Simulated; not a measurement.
# Angle-resolved view of the (100) face of wurtzite CdS (8-atom slab)

Aim: the bands that angle-resolved photoemission would see on the (100) face of wurtzite CdS (8-atom slab), and the vacuum level. Spin–orbit coupling is left out of the bands unless a step names it.

Method: DFT, PBEsol, plane-wave PAW, scalar-relativistic; PAW set soft_1.

## Step 1: The starting structure

The cell holds 8 atoms: 4 Cd and 4 S. Its edges and angles: a = 4.150 Å, b = 6.737 Å, c = 17.792 Å, α = 90.0°, β = 90.0°, γ = 90.0°. It derives from CdS. How the cell was made: stoichiometric; both faces alike; atoms in the cell: 8. Regions: L1, 2 atoms (1 Cd and 1 S); L2, 2 atoms (1 Cd and 1 S); L3, 2 atoms (1 Cd and 1 S); rest, 2 atoms (1 Cd and 1 S). Vacuum lies along c.

Coordinates:

```cif
data_structure
_symmetry_space_group_name_H-M 'P 1'
_symmetry_Int_Tables_number 1
_cell_length_a 4.1500
_cell_length_b 6.7370
_cell_length_c 17.7920
_cell_angle_alpha 90.000
_cell_angle_beta 90.000
_cell_angle_gamma 90.000
_cell_volume 497.44
loop_
_atom_site_label
_atom_site_type_symbol
_atom_site_fract_x
_atom_site_fract_y
_atom_site_fract_z
_atom_site_occupancy
Cd1 Cd 0.50000 0.50000 0.63467 1
S2 S 0.50000 0.12500 0.63467 1
Cd3 Cd 0.00000 0.00000 0.56733 1
S4 S 0.00000 0.62500 0.56733 1
Cd5 Cd 0.00000 0.50000 0.43267 1
S6 S 0.00000 0.12500 0.43267 1
Cd7 Cd 0.50000 0.00000 0.36533 1
S8 S 0.50000 0.62500 0.36533 1
```

## Step 2: Relaxing the atoms

Levels and vacuum steps follow bond lengths, so the atoms are relaxed first.

The input, input.yaml:

```yaml
crystal:
  lattice:
    - [4.15, 0.0, 0.0]
    - [0.0, 6.737, 0.0]
    - [0.0, 0.0, 17.7920072343]
  atoms:
    - { symbol: Cd, position: [0.5, 0.5, 0.634667415] }
    - { symbol: S, position: [0.5, 0.125, 0.634667415] }
    - { symbol: Cd, position: [1.0, 0.0, 0.567333707] }
    - { symbol: S, position: [1.0, 0.625, 0.567333707] }
    - { symbol: Cd, position: [1.0, 0.5, 0.432666293] }
    - { symbol: S, position: [1.0, 0.125, 0.432666293] }
    - { symbol: Cd, position: [0.5, 0.0, 0.365332585] }
    - { symbol: S, position: [0.5, 0.625, 0.365332585] }
kpoints:
  mp_grid: { grid: [6, 4, 1] }
scf:
  occupations: { method: fermi_dirac, width: 0.02 }
  n_extra_bands: 8
hamiltonian:
  xc: pbesol
  pseudopotentials: { kind: paw, paw: { folder: soft_1 }, xc_functional: pbe }
output:
  forces: true
  write_potential: true
  volumetric_format: []
relax:
  f_tol: 0.03
  max_steps: 45
```

The run is started by

```bash
$ dft run input.yaml --threads 4 --pin off --max-ram 11264MiB --backend cpu --events-out ev --progress --plain --runs-dir out
```

Numbers of over 12 decimals in the logs are rounded to 6 here.

The log of the run:

```text
scf.n_extra_bands = 8 over 52 filled bands (N_el = 104.0): the run solves 60 bands
Engine: dft, x86_64-unknown-linux-gnu
Pseudopotentials: kind: paw
Pseudopotential: Cd, paw, valence charge 20, recommended cutoff 420 eV (normal), soft_1/Cd.paw
Pseudopotential: S, paw, valence charge 6, recommended cutoff 420 eV (normal), soft_1/S.paw
Functional definition: PBEsol
  exchange = pbesol_x
  correlation = pbesol_c
Crystal: 8 atoms, lattice volume = 497.439 Å³
Basis set: ecut = 420 eV, 9669 PW (Γ), exchange–correlation on 60×96×240 points (8 copies of the dense FFT grid, shifted against one another)
Bands: 60, of which v1, the nominal top of the filled ones, is band 52 counted from 1 (51 counted from 0)
Symmetry: 4 space group operations
Space group: Pmc21 (ITA 26), of the structure as read, at distance tolerance 7.9e-5 Å
k-points: 12 of 24 (time reversal used)
Non-local potential: Cd, projectors of the file, l = 0: 3, l = 1: 2, l = 2: 2, l = 3: 1
Non-local potential: S, projectors of the file, l = 0: 2, l = 1: 2, l = 2: 1
PAW form: soft (Blöchl's): semilocal exchange-correlation on the pseudo side does not see the compensation charge
PAW frozen core: Cd, regenerated for the run's functional, and the local potential with it (the file was generated under x = pbe(κ = 0.804, μ = 0.219515), c = pbe(β = 0.066725))
PAW frozen core: S, regenerated for the run's functional, and the local potential with it (the file was generated under x = pbe(κ = 0.804, μ = 0.219515), c = pbe(β = 0.066725))
PAW one-centre angular grid: Cd, 590 points (default); XC on 64 Gauss nodes
PAW one-centre angular grid: S, 110 points (default); XC on 64 Gauss nodes
Initial density: superposition of atomic densities (neutral atoms: chi_scale 0, normalization atom)
Initial wavefunctions: pseudopotential atomic-orbital guess
Functional: x = pbesol(κ = 0.804, μ = 0.123457), c = pbesol(β = 0.046)
SCF iter   1: F=—  HF=-36281.903212 eV  |F-HF|=—  |Δ(HF+E_count)|=         —  Δρ=2.73e-2  dr2=9.36e0  ethr=3.10e-3  ⟨swp⟩=9.7  Hψ=3421  notcnv=0
preconditioner: auto → Resta (q_TF=auto, 2.102 Å⁻¹)  ε∞=3.0  [insulator: Δε(μ)=1.932 eV  Ē_g=9.914 eV  σ=0.020 eV  W_gap=1.00  n_scr=88 (ndim 8)  ℏωp=14.1 eV  f_vac=0.559  D(μ)=0.00/eV (n_scr^D=0)  ε∞_Penn≈3.0  vacuum switching on, ρ_ref=7.1e-3 e/Å³]
SCF iter   2: F=—  HF=-36279.092782 eV  |F-HF|=—  |Δ(HF+E_count)|=    2.81e0  Δρ=1.07e-2  dr2=6.15e-1  ethr=3.10e-3  ⟨swp⟩=3.0  Hψ=1486  notcnv=0  defer=34
SCF iter   3: F=—  HF=-36278.939913 eV  |F-HF|=—  |Δ(HF+E_count)|=   1.53e-1  Δρ=4.51e-3  dr2=9.84e-2  ethr=5.92e-4  ⟨swp⟩=3.9  Hψ=1519  notcnv=0  defer=34
SCF iter   4: F=—  HF=-36278.934990 eV  |F-HF|=—  |Δ(HF+E_count)|=   4.92e-3  Δρ=1.45e-3  dr2=9.57e-3  ethr=9.47e-5  ⟨swp⟩=3.0  Hψ=1238  notcnv=0  defer=34
SCF iter   5: F=—  HF=-36278.935472 eV  |F-HF|=—  |Δ(HF+E_count)|=   4.82e-4  Δρ=2.79e-4  dr2=4.83e-4  ethr=9.20e-6  ⟨swp⟩=2.0  Hψ=1264  notcnv=0  defer=34
SCF iter   6: F=—  HF=-36278.936079 eV  |F-HF|=—  |Δ(HF+E_count)|=   6.07e-4  Δρ=1.13e-4  dr2=1.20e-4  ethr=4.64e-7  ⟨swp⟩=2.0  Hψ=1100  notcnv=0  defer=34
SCF iter   7: F=-36278.936086 eV  HF=-36278.936084 eV  |F-HF|=2.66e-6  |Δ(HF+E_count)|=   5.04e-6  Δρ=3.43e-5  dr2=9.58e-6  ethr=2.16e-8  ⟨swp⟩=10.8  Hψ=6682  notcnv=0
SCF 1 converged in 7 iterations: F = -36278.936086 eV  dr2 = 9.58e-6
  greatest PAW one-centre occupation: 1.000 electrons in one spin orbital (limit 2), on the Cd atom at site 4 (counted from 0), in its partial waves of l = 0
relax step   1: F+E_penalty+E_count = -36278.93608632 eV  Δ(F+E_penalty+E_count) = +0.000e0 eV  max|allowed force component| = 1.054e0 eV/Å  Δτ_max = 0.0000 Å  (7 SCF iters, dr2 threshold 2.25e-5 eV, accepted)
Initial density: handed on by an earlier stage of this run
Initial wavefunctions: those handed on with the density
iter 1 solved again at ethr=9.14e-5 eV; its pass at ethr=3.10e-3 eV (dr2=9.50e-2 eV) is discarded
SCF iter   1: F=—  HF=-36279.457967 eV  |F-HF|=—  |Δ(HF+E_count)|=         —  Δρ=3.21e-3  dr2=8.86e-2  ethr=9.14e-5  ⟨swp⟩=2.1  Hψ=2968  notcnv=0  defer=30
preconditioner: auto → Resta (q_TF=auto, 2.102 Å⁻¹)  ε∞=2.9  [insulator: Δε(μ)=1.222 eV  Ē_g=10.270 eV  σ=0.020 eV  W_gap=1.00  n_scr=88 (ndim 8)  ℏωp=14.1 eV  f_vac=0.579  D(μ)=0.00/eV (n_scr^D=0)  ε∞_Penn≈2.9  vacuum switching on, ρ_ref=7.6e-3 e/Å³]
SCF iter   2: F=—  HF=-36279.448223 eV  |F-HF|=—  |Δ(HF+E_count)|=   9.74e-3  Δρ=1.76e-3  dr2=1.68e-2  ethr=8.52e-5  ⟨swp⟩=3.0  Hψ=981  notcnv=0  defer=30
SCF iter   3: F=—  HF=-36279.448476 eV  |F-HF|=—  |Δ(HF+E_count)|=   2.53e-4  Δρ=4.08e-4  dr2=1.31e-3  ethr=1.62e-5  ⟨swp⟩=2.1  Hψ=1134  notcnv=0  defer=30
SCF iter   4: F=—  HF=-36279.448829 eV  |F-HF|=—  |Δ(HF+E_count)|=   3.53e-4  Δρ=1.09e-4  dr2=9.45e-5  ethr=1.26e-6  ⟨swp⟩=2.0  Hψ=1126  notcnv=0  defer=31
SCF iter   5: F=-36279.448866 eV  HF=-36279.448880 eV  |F-HF|=1.31e-5  |Δ(HF+E_count)|=   5.02e-5  Δρ=5.71e-5  dr2=2.93e-5  ethr=6.67e-8  ⟨swp⟩=12.6  Hψ=7092  notcnv=0
SCF 2 converged in 5 iterations: F = -36279.448866 eV  dr2 = 2.93e-5
  greatest PAW one-centre occupation: 1.000 electrons in one spin orbital (limit 2), on the Cd atom at site 6 (counted from 0), in its partial waves of l = 0
relax step   2: F+E_penalty+E_count = -36279.44886646 eV  Δ(F+E_penalty+E_count) = -5.128e-1 eV  max|allowed force component| = 6.683e-1 eV/Å  Δτ_max = 0.1948 Å  (5 SCF iters, dr2 threshold 6.94e-5 eV, accepted)
SCF iter   1: F=—  HF=-36279.705732 eV  |F-HF|=—  |Δ(HF+E_count)|=         —  Δρ=2.82e-3  dr2=5.91e-2  ethr=7.68e-4  ⟨swp⟩=6.1  Hψ=2107  notcnv=0  defer=14
preconditioner: auto → Resta (q_TF=auto, 2.102 Å⁻¹)  ε∞=2.9  [insulator: Δε(μ)=1.443 eV  Ē_g=10.359 eV  σ=0.020 eV  W_gap=1.00  n_scr=88 (ndim 8)  ℏωp=14.1 eV  f_vac=0.587  D(μ)=0.00/eV (n_scr^D=0)  ε∞_Penn≈2.9  vacuum switching on, ρ_ref=7.8e-3 e/Å³]
SCF iter   2: F=—  HF=-36279.702888 eV  |F-HF|=—  |Δ(HF+E_count)|=   2.84e-3  Δρ=1.56e-3  dr2=1.30e-2  ethr=5.69e-5  ⟨swp⟩=3.0  Hψ=1325  notcnv=0  defer=28
SCF iter   3: F=—  HF=-36279.704226 eV  |F-HF|=—  |Δ(HF+E_count)|=   1.34e-3  Δρ=3.77e-4  dr2=1.30e-3  ethr=1.25e-5  ⟨swp⟩=2.2  Hψ=1171  notcnv=0  defer=28
SCF iter   4: F=—  HF=-36279.704489 eV  |F-HF|=—  |Δ(HF+E_count)|=   2.63e-4  Δρ=1.20e-4  dr2=1.50e-4  ethr=1.25e-6  ⟨swp⟩=2.0  Hψ=1121  notcnv=0  defer=28
SCF iter   5: F=-36279.704526 eV  HF=-36279.704522 eV  |F-HF|=3.69e-6  |Δ(HF+E_count)|=   3.31e-5  Δρ=5.75e-5  dr2=2.26e-5  ethr=2.68e-8  ⟨swp⟩=10.8  Hψ=6644  notcnv=0
SCF 3 converged in 5 iterations: F = -36279.704526 eV  dr2 = 2.26e-5
relax step   3: F+E_penalty+E_count = -36279.70452613 eV  Δ(F+E_penalty+E_count) = -2.557e-1 eV  max|allowed force component| = 3.790e-1 eV/Å  Δτ_max = 0.1949 Å  (5 SCF iters, dr2 threshold 2.79e-5 eV, accepted)
SCF iter   1: F=—  HF=-36279.820934 eV  |F-HF|=—  |Δ(HF+E_count)|=         —  Δρ=2.96e-3  dr2=5.42e-2  ethr=6.25e-4  ⟨swp⟩=7.1  Hψ=2133  notcnv=0  defer=23
preconditioner: auto → Resta (q_TF=auto, 2.102 Å⁻¹)  ε∞=2.8  [insulator: Δε(μ)=1.555 eV  Ē_g=10.405 eV  σ=0.020 eV  W_gap=1.00  n_scr=88 (ndim 8)  ℏωp=14.1 eV  f_vac=0.593  D(μ)=0.00/eV (n_scr^D=0)  ε∞_Penn≈2.8  vacuum switching on, ρ_ref=7.9e-3 e/Å³]
SCF iter   2: F=—  HF=-36279.818129 eV  |F-HF|=—  |Δ(HF+E_count)|=   2.80e-3  Δρ=1.61e-3  dr2=1.34e-2  ethr=5.21e-5  ⟨swp⟩=2.9  Hψ=1300  notcnv=0  defer=30
SCF iter   3: F=—  HF=-36279.819644 eV  |F-HF|=—  |Δ(HF+E_count)|=   1.51e-3  Δρ=3.04e-4  dr2=9.58e-4  ethr=1.29e-5  ⟨swp⟩=2.3  Hψ=1174  notcnv=0  defer=30
SCF iter   4: F=—  HF=-36279.819847 eV  |F-HF|=—  |Δ(HF+E_count)|=   2.03e-4  Δρ=9.23e-5  dr2=5.07e-5  ethr=9.21e-7  ⟨swp⟩=2.0  Hψ=1097  notcnv=0  defer=30
SCF iter   5: F=-36279.819900 eV  HF=-36279.819897 eV  |F-HF|=2.77e-6  |Δ(HF+E_count)|=   4.99e-5  Δρ=3.02e-5  dr2=5.51e-6  ethr=4.44e-8  ⟨swp⟩=12.2  Hψ=7065  notcnv=0
SCF 4 converged in 5 iterations: F = -36279.819900 eV  dr2 = 5.51e-6
relax step   4: F+E_penalty+E_count = -36279.81990013 eV  Δ(F+E_penalty+E_count) = -1.154e-1 eV  max|allowed force component| = 1.026e-1 eV/Å  Δτ_max = 0.1984 Å  (5 SCF iters, dr2 threshold 4.62e-5 eV, accepted)
SCF iter   1: F=—  HF=-36279.848465 eV  |F-HF|=—  |Δ(HF+E_count)|=         —  Δρ=3.07e-3  dr2=5.62e-2  ethr=4.18e-4  ⟨swp⟩=6.0  Hψ=2124  notcnv=0  defer=26
preconditioner: auto → Resta (q_TF=auto, 2.102 Å⁻¹)  ε∞=2.8  [insulator: Δε(μ)=1.611 eV  Ē_g=10.392 eV  σ=0.020 eV  W_gap=1.00  n_scr=88 (ndim 8)  ℏωp=14.1 eV  f_vac=0.591  D(μ)=0.00/eV (n_scr^D=0)  ε∞_Penn≈2.8  vacuum switching on, ρ_ref=7.8e-3 e/Å³]
SCF iter   2: F=—  HF=-36279.837571 eV  |F-HF|=—  |Δ(HF+E_count)|=   1.09e-2  Δρ=1.69e-3  dr2=1.21e-2  ethr=5.40e-5  ⟨swp⟩=3.1  Hψ=1133  notcnv=0  defer=32
SCF iter   3: F=—  HF=-36279.836638 eV  |F-HF|=—  |Δ(HF+E_count)|=   9.33e-4  Δρ=3.85e-4  dr2=1.29e-3  ethr=1.16e-5  ⟨swp⟩=2.1  Hψ=1113  notcnv=0  defer=32
SCF iter   4: F=—  HF=-36279.836574 eV  |F-HF|=—  |Δ(HF+E_count)|=   6.33e-5  Δρ=1.24e-4  dr2=1.57e-4  ethr=1.24e-6  ⟨swp⟩=2.0  Hψ=1007  notcnv=0  defer=32
SCF iter   5: F=—  HF=-36279.836584 eV  |F-HF|=—  |Δ(HF+E_count)|=   9.66e-6  Δρ=4.17e-5  dr2=8.30e-6  ethr=1.51e-7  ⟨swp⟩=2.0  Hψ=944  notcnv=0  defer=32
SCF iter   6: F=—  HF=-36279.836638 eV  |F-HF|=—  |Δ(HF+E_count)|=   5.41e-5  Δρ=1.24e-5  dr2=1.14e-6  ethr=7.98e-9  ⟨swp⟩=2.3  Hψ=1155  notcnv=0  defer=32
SCF iter   7: F=-36279.836639 eV  HF=-36279.836639 eV  |F-HF|=1.71e-8  |Δ(HF+E_count)|=   6.17e-7  Δρ=3.66e-6  dr2=6.61e-8  ethr=9.62e-11  ⟨swp⟩=8.9  Hψ=5656  notcnv=0
SCF 5 converged in 7 iterations: F = -36279.836639 eV  dr2 = 6.61e-8
relax step   5: F+E_penalty+E_count = -36279.83663865 eV  Δ(F+E_penalty+E_count) = -1.674e-2 eV  max|allowed force component| = 1.756e-1 eV/Å  Δτ_max = 0.1213 Å  (7 SCF iters, accepted)
SCF iter   1: F=—  HF=-36279.852943 eV  |F-HF|=—  |Δ(HF+E_count)|=         —  Δρ=9.70e-4  dr2=7.31e-3  ethr=4.83e-5  ⟨swp⟩=5.2  Hψ=1722  notcnv=0  defer=32
preconditioner: auto → Resta (q_TF=auto, 2.102 Å⁻¹)  ε∞=2.8  [insulator: Δε(μ)=1.606 eV  Ē_g=10.419 eV  σ=0.020 eV  W_gap=1.00  n_scr=88 (ndim 8)  ℏωp=14.1 eV  f_vac=0.591  D(μ)=0.00/eV (n_scr^D=0)  ε∞_Penn≈2.8  vacuum switching on, ρ_ref=7.9e-3 e/Å³]
SCF iter   2: F=—  HF=-36279.851292 eV  |F-HF|=—  |Δ(HF+E_count)|=   1.65e-3  Δρ=5.45e-4  dr2=1.30e-3  ethr=7.03e-6  ⟨swp⟩=2.2  Hψ=1160  notcnv=0  defer=32
SCF iter   3: F=—  HF=-36279.851202 eV  |F-HF|=—  |Δ(HF+E_count)|=   8.99e-5  Δρ=1.54e-4  dr2=2.14e-4  ethr=1.25e-6  ⟨swp⟩=2.0  Hψ=1072  notcnv=0  defer=32
SCF iter   4: F=—  HF=-36279.851188 eV  |F-HF|=—  |Δ(HF+E_count)|=   1.38e-5  Δρ=4.46e-5  dr2=1.54e-5  ethr=2.06e-7  ⟨swp⟩=2.1  Hψ=840  notcnv=0  defer=32
SCF iter   5: F=-36279.851194 eV  HF=-36279.851193 eV  |F-HF|=1.05e-6  |Δ(HF+E_count)|=   5.43e-6  Δρ=1.55e-5  dr2=1.19e-6  ethr=2.17e-9  ⟨swp⟩=12.0  Hψ=6703  notcnv=0
SCF 6 converged in 5 iterations: F = -36279.851194 eV  dr2 = 1.19e-6
  Residual-converged pass: ⟨swp⟩=1.0  Hψ=768  notcnv=0  max |occ|·‖R‖ = 7.0e-9 eV (tolerance 1.0e-8 eV)  dr2=1.19e-6  dr2_onsite=3.48e-8  max |Δocc| = 4.4e-30
relax step   6: F+E_penalty+E_count = -36279.85119444 eV  Δ(F+E_penalty+E_count) = -1.456e-2 eV  max|allowed force component| = 2.760e-2 eV/Å  Δτ_max = 0.0343 Å  (5 SCF iters, dr2 threshold 2.26e-6 eV, accepted)
iter 1 solved again at ethr=1.14e-9 eV; its pass at ethr=3.10e-3 eV (dr2=1.18e-6 eV) is discarded
SCF iter   1: F=—  HF=-36279.851199 eV  |F-HF|=—  |Δ(HF+E_count)|=         —  Δρ=1.55e-5  dr2=1.18e-6  ethr=1.14e-9  ⟨swp⟩=1.0  Hψ=1776  notcnv=0  defer=32
preconditioner: auto → Resta (q_TF=auto, 2.102 Å⁻¹)  ε∞=2.8  [insulator: Δε(μ)=1.593 eV  Ē_g=10.417 eV  σ=0.020 eV  W_gap=1.00  n_scr=88 (ndim 8)  ℏωp=14.1 eV  f_vac=0.591  D(μ)=0.00/eV (n_scr^D=0)  ε∞_Penn≈2.8  vacuum switching on, ρ_ref=7.9e-3 e/Å³]
SCF iter   2: F=—  HF=-36279.851194 eV  |F-HF|=—  |Δ(HF+E_count)|=   4.86e-6  Δρ=8.82e-6  dr2=3.99e-7  ethr=1.14e-9  ⟨swp⟩=2.1  Hψ=835  notcnv=0  defer=32
SCF iter   3: F=-36279.851195 eV  HF=-36279.851195 eV  |F-HF|=6.02e-9  |Δ(HF+E_count)|=   5.78e-7  Δρ=2.60e-6  dr2=5.35e-8  ethr=9.62e-11  ⟨swp⟩=8.1  Hψ=5384  notcnv=0
SCF 7 converged in 3 iterations: F = -36279.851195 eV  dr2 = 5.35e-8
relax step   7: F+E_penalty+E_count = -36279.85119470 eV  Δ(F+E_penalty+E_count) = -2.640e-7 eV  max|allowed force component| = 2.762e-2 eV/Å  Δτ_max = 0.0000 Å  (3 SCF iters, accepted)
NSCF: frozen V_eff on 12 k-points
the band table was solved once a step of the walk had ended and its energy, with any forces and stress, was formed, with the checks that follow a solve (3721 applications of the Hamiltonian). They found nothing against the state; the energy, forces and stress were not computed again (output.eigenvalues in the input reference)
WARN: The output density's exchange-correlation potential varies sharply where the density is thin. Do not read a vacuum level from v_tot or v_xc, or from such a field of the output density. On a cell that repeats whose density bears no net charge and no dipole along the vacuum's axis use v_es (v_loc + v_h of the components); under efield.dipole_correction with no amplitude use v_es + v_field, which holds any externa [...]
SCF converged after 3 iterations
Free energy (F): -36279.851195 eV
Harris-Foulkes:  -36279.851195 eV  (|F-HF|=6.02e-9)
Internal energy: -36279.851195 eV  (E = F + TS)
E sigma→0 (E₀):  -36279.851195 eV
Fermi energy:    -0.032695 eV
--- Per-component energies (eV) ---
  E_band       = -2832.574329
  E_kinetic    = 2180.989222
  E_local      = -61287.821500  (includes V_loc(G=0)·N_el)
  E_nonlocal   = 630.488247
  E_hartree    = 29508.332977
  E_xc         = -971.754507
  E_vxc        = -1109.846867  (∫ρ·V_xc dr)
  E_paw        = -18486.513136  (= ΣΔE_a)
  E_vpaw       = -2263.096273  (= ΣTr[D̂ρ^β])
  E_aug_tail   = 0.001274  (compensation charges beyond the density's cutoff)
  E_ewald      = 12144.810588
  E_core_change = 1.615641  (= ΣΔE_core)
  E_smearing   = -0.000000  (= −TS)
  E_closure    = -0.000000  (closes the sum)
  Σ components = -36279.851195   (vs F -36279.851195, Δ=0.00e0)
--- Forces (eV/Å), atoms counted from 1 ---
  atom   1  Cd     0.00000000    -0.02403760    -0.00757131
  atom   2  S      0.00000000     0.02485119    -0.02761912
  atom   3  Cd     0.00000000    -0.02690272     0.01651118
  atom   4  S      0.00000000     0.02609994    -0.00074500
  atom   5  Cd     0.00000000    -0.02690272    -0.01651118
  atom   6  S      0.00000000     0.02609994     0.00074500
  atom   7  Cd     0.00000000    -0.02403760     0.00757131
  atom   8  S      0.00000000     0.02485119     0.02761912
  max |Σ_I F_I| component: 2.16e-5 eV/Å
--- Band table (eV; the first three rows and the last of 12) ---
  k-point 0: bands = [... 48 lower, -1.4607, -1.2152, -1.1724, -0.8293, 0.7639, 1.8860, 2.6290, 2.7547, ... 4 higher]
  k-point 1: bands = [... 48 lower, -1.3714, -1.3610, -1.1991, -0.9867, 1.2865, 1.8944, 2.5985, 2.6928, ... 4 higher]
  k-point 2: bands = [... 48 lower, -1.3192, -1.3192, -1.3126, -1.3126, 1.9460, 1.9460, 2.4688, 2.4688, ... 4 higher]
  k-point 11: bands = [... 48 lower, -2.1995, -2.1995, -1.8789, -1.8789, 2.6015, 2.6015, 3.0611, 3.0611, ... 4 higher]
--- Relaxed structure (7 steps of the walk, 7 accepted, 0 SCFs on fresh bases) ---
  F+E_penalty+E_count = -36279.85119470 eV   max|allowed force component| = 2.762e-2 eV/Å
  atoms:
    - { symbol: Cd, position: [0.5, 0.461859, 0.597813] }
    - { symbol: S, position: [0.5, 0.126307, 0.645471] }
    - { symbol: Cd, position: [1.0, 0.021713, 0.578734] }
    - { symbol: S, position: [1.0, 0.640121, 0.560884] }
    - { symbol: Cd, position: [1.0, 0.521713, 0.421266] }
    - { symbol: S, position: [1.0, 0.140121, 0.439116] }
    - { symbol: Cd, position: [0.5, -0.038141, 0.402187] }
    - { symbol: S, position: [0.5, 0.626307, 0.354529] }
```

The job ended after 87 s (4 threads of Intel Xeon at 2.50GHz (Skylake/Cascade Lake), shared host; peak memory 1 GiB; 5.2 min of CPU time).

The steps of the relaxation:

| step | energy less that of the first step (eV) | largest force component (eV/Å) |
| --- | --- | --- |
| 1 | 0.0000 | 1.0539 |
| 2 | -0.5128 | 0.6683 |
| 3 | -0.7684 | 0.3790 |
| 4 | -0.8838 | 0.1026 |
| 5 | -0.9006 | 0.1756 |
| 6 | -0.9151 | 0.0276 |
| 7 | -0.9151 | 0.0276 |

The run keeps the 4 symmetry operations that it works with, so distortions that break them were not tested.

The atoms that moved most (Å):

| atom | dx | dy | dz | length |
| --- | --- | --- | --- | --- |
| Cd1 | 0.000 | -0.257 | -0.656 | 0.704 |
| Cd7 | 0.000 | -0.257 | 0.656 | 0.704 |
| Cd3 | 0.000 | 0.146 | 0.203 | 0.250 |
| Cd5 | 0.000 | 0.146 | -0.203 | 0.250 |
| S8 | 0.000 | 0.009 | -0.192 | 0.192 |
| S2 | 0.000 | 0.009 | 0.192 | 0.192 |
| S6 | 0.000 | 0.102 | 0.115 | 0.153 |
| S4 | 0.000 | 0.102 | -0.115 | 0.153 |

Numbers from this step:

* free energy: -36279.8512 eV
* Fermi energy: -0.03270 eV
* symmetry operations: 4
* gap on the k-mesh: 1.593 eV
* ionisation potential, upper face: 5.948 eV
* upper vacuum level less the lowest empty level (Kohn–Sham affinity): 4.355 eV
* ionisation potential, lower face: 5.948 eV

The relaxation ends 114 meV an atom lower, with a largest force component of 0.028 eV/Å.

(Continued in part 2 of 3.)

[Logs are printed without paths, hosts, clocks, repeated set-up lines and the standing remarks that a program may print on its own settings, such as how far it seeks lower states.]

[Hosts, paths, dates, database ids (printed as entryN), source tags and the programs' standing remarks are cut or masked in the printed files.]

[Maps of the electrostatic potential energy from the program leave out the sawtooth potential of an applied field or a dipole correction, so their vacuum need not be flat; work functions include it.]
